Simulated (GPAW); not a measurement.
Consider ZnSe (Stilleite, F-43m).

```xyz
2
Lattice="0.0000 2.8338 2.8338 2.8338 0.0000 2.8338 2.8338 2.8338 0.0000" Properties=species:S:1:pos:R:3 pbc="T T T"
Se    4.2507    4.2507    4.2507
Zn    0.0000    0.0000    0.0000
```

Absorber: atom 1, with 4 Zn at 2.45 Å (tetrahedral, site symmetry -43m). Method: GPAW, PBE, full core hole (charged cell), 8-atom cell with 5.7 Å between holes, 4×4×4 k points, dipole transitions, Gaussian full width 2.33 eV up to 4 eV, rising linearly to 3.5 eV at 25 eV.

Q: Where do the maxima of the Se K edge fall?

Main maxima up to 30 eV above the zero (height): 7.2 eV (1.47), 15.2 eV (0.98), 22.6 eV (0.97) and 26.8 eV (1.10). A K edge sees empty p states on the absorber. 

The Se K spectrum (energy from the lowest empty level; intensity scaled to a mean of 1 over the first 20 eV):

| E (eV) | intensity |
| --- | --- |
| -2.0 | 0.00 |
| -1.0 | 0.01 |
| 0.0 | 0.10 |
| 1.0 | 0.43 |
| 2.0 | 1.00 |
| 3.0 | 1.36 |
| 4.0 | 1.39 |
| 5.0 | 1.38 |
| 6.0 | 1.40 |
| 7.0 | 1.46 |
| 8.0 | 1.40 |
| 9.0 | 1.12 |
| 10.0 | 0.81 |
| 11.0 | 0.62 |
| 12.0 | 0.62 |
| 13.0 | 0.77 |
| 14.0 | 0.93 |
| 15.0 | 0.98 |
| 16.0 | 0.97 |
| 17.0 | 0.97 |
| 18.0 | 0.95 |
| 19.0 | 0.86 |
| 20.0 | 0.81 |
| 21.0 | 0.86 |
| 22.0 | 0.95 |
| 23.0 | 0.96 |
| 24.0 | 0.90 |
| 25.0 | 0.92 |
| 26.0 | 1.04 |
| 27.0 | 1.10 |
| 28.0 | 1.00 |
| 29.0 | 0.84 |
| 30.0 | 0.78 |
| 31.0 | 0.84 |
| 32.0 | 0.95 |

The script folds with a Gaussian, whereas the core hole's own line is a Lorentzian, so the onset is too steep and the first peak too high. The holes are only 5.7 Å apart, so the shape is probably not converged with cell size; no larger cell was run here. Lifetime broadening is put in by hand, and intensities beyond about 20 eV depend on it and on the partial waves. The structure is a published determination, not relaxed.

Measured cost of the runs behind these results (GPAW, PBE, ZnSe, cutoff 430 eV), all on 4 MPI ranks of Arm Neoverse V1, shared host:

| run | atoms | k-mesh | spectrum's k-mesh | empty bands | core hole | wall time |
| --- | --- | --- | --- | --- | --- | --- |
| SCF | 2 | 8×8×8 | – | – | – | 5.2 s |
| core-level spectrum | 8 | 3×3×3 | 4×4×4 | 111 | FCH | 55 s |

[Banner, clock and machine lines of the logs are left out without a mark of their own.]

[Logs are printed without paths, hosts, clocks, repeated set-up lines and the standing remarks that a program may print on its own settings, such as how far it seeks lower states.]

[Hosts, paths, dates, database ids (printed as entryN), source tags and the programs' standing remarks are cut or masked in the printed files.]

[Lists of maxima count a maximum above −3 eV only where it reaches 4 % of the highest in the window and stands out from its surroundings by 2 % of it (1.5 % where it reaches 55 %); shoulders and weaker maxima are passed over, and of the rest the first, up to two pre-edge ones and the few strongest are named.]
